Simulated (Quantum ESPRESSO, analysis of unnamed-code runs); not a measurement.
Records of electronic-structure calculations.

## Vibrations at B_Al in AlN (P6_3mc) from displaced atoms (Quantum ESPRESSO)

The cell holds 72 atoms: 35 Al, 36 N and 1 B. Cell: a = 9.277 Å, b = 9.277 Å, c = 9.906 Å, α = 90.0°, β = 90.0°, γ = 120.0°. It derives from AlN. Nearest the centre at fractional (0.444, 0.556, 0.500): B34 at 0.04 Å, N35 at 1.66 Å, N43 at 1.66 Å, N11 at 1.67 Å, N40 at 1.67 Å, Al37 at 2.98 Å, Al45 at 2.98 Å, Al13 at 2.99 Å.

```
method               : Quantum ESPRESSO plane-wave DFT, LDA, GBRV 1.5 LDA potentials; relaxation of all atoms of a defect supercell at fixed charge in a uniform background (and 2 further levels or steps)
program              : Quantum ESPRESSO 7.5 and analysis of the unnamed code runs 0.2.0
settings of one run  : cutoff 612.256 eV, 152 bands, valence Al: 3.0, N: 5.0, B: 3.0 e, potential kinds Al: us, N: us, B: us, LDA form PZ81
cost                 : 31 runs, 12 min in all on 4 MPI ranks of Arm Neoverse V2, shared host (the runs of this entry)
notes                : The program’s warnings: negative rho. Limits: harmonic modes at zero temperature, one cell at the zone centre, and LDA’s own bond lengths, which move frequencies by a few per cent; hydrogen in a bridge or a short hydrogen bond is strongly anharmonic, and modes on the outer displaced atoms depend on the cut.
atoms displaced      : 5
highest modes        : 764, 756 (2 modes), 695, 638 (2 modes) cm⁻¹
highest mode lies on : B34, share 0.61
```

The highest mode lies at 764 cm⁻¹, with a share of 0.61 on B34. In the relaxed cell the nearest neighbours of B34 are N40 at 1.64 Å, N11 at 1.67 Å and N43 at 1.67 Å.

[Logs are printed without paths, hosts, clocks, repeated set-up lines and the standing remarks that a program may print on its own settings, such as how far it seeks lower states.]

[Hosts, paths, dates, database ids (printed as entryN), source tags and the programs' standing remarks are cut or masked in the printed files.]
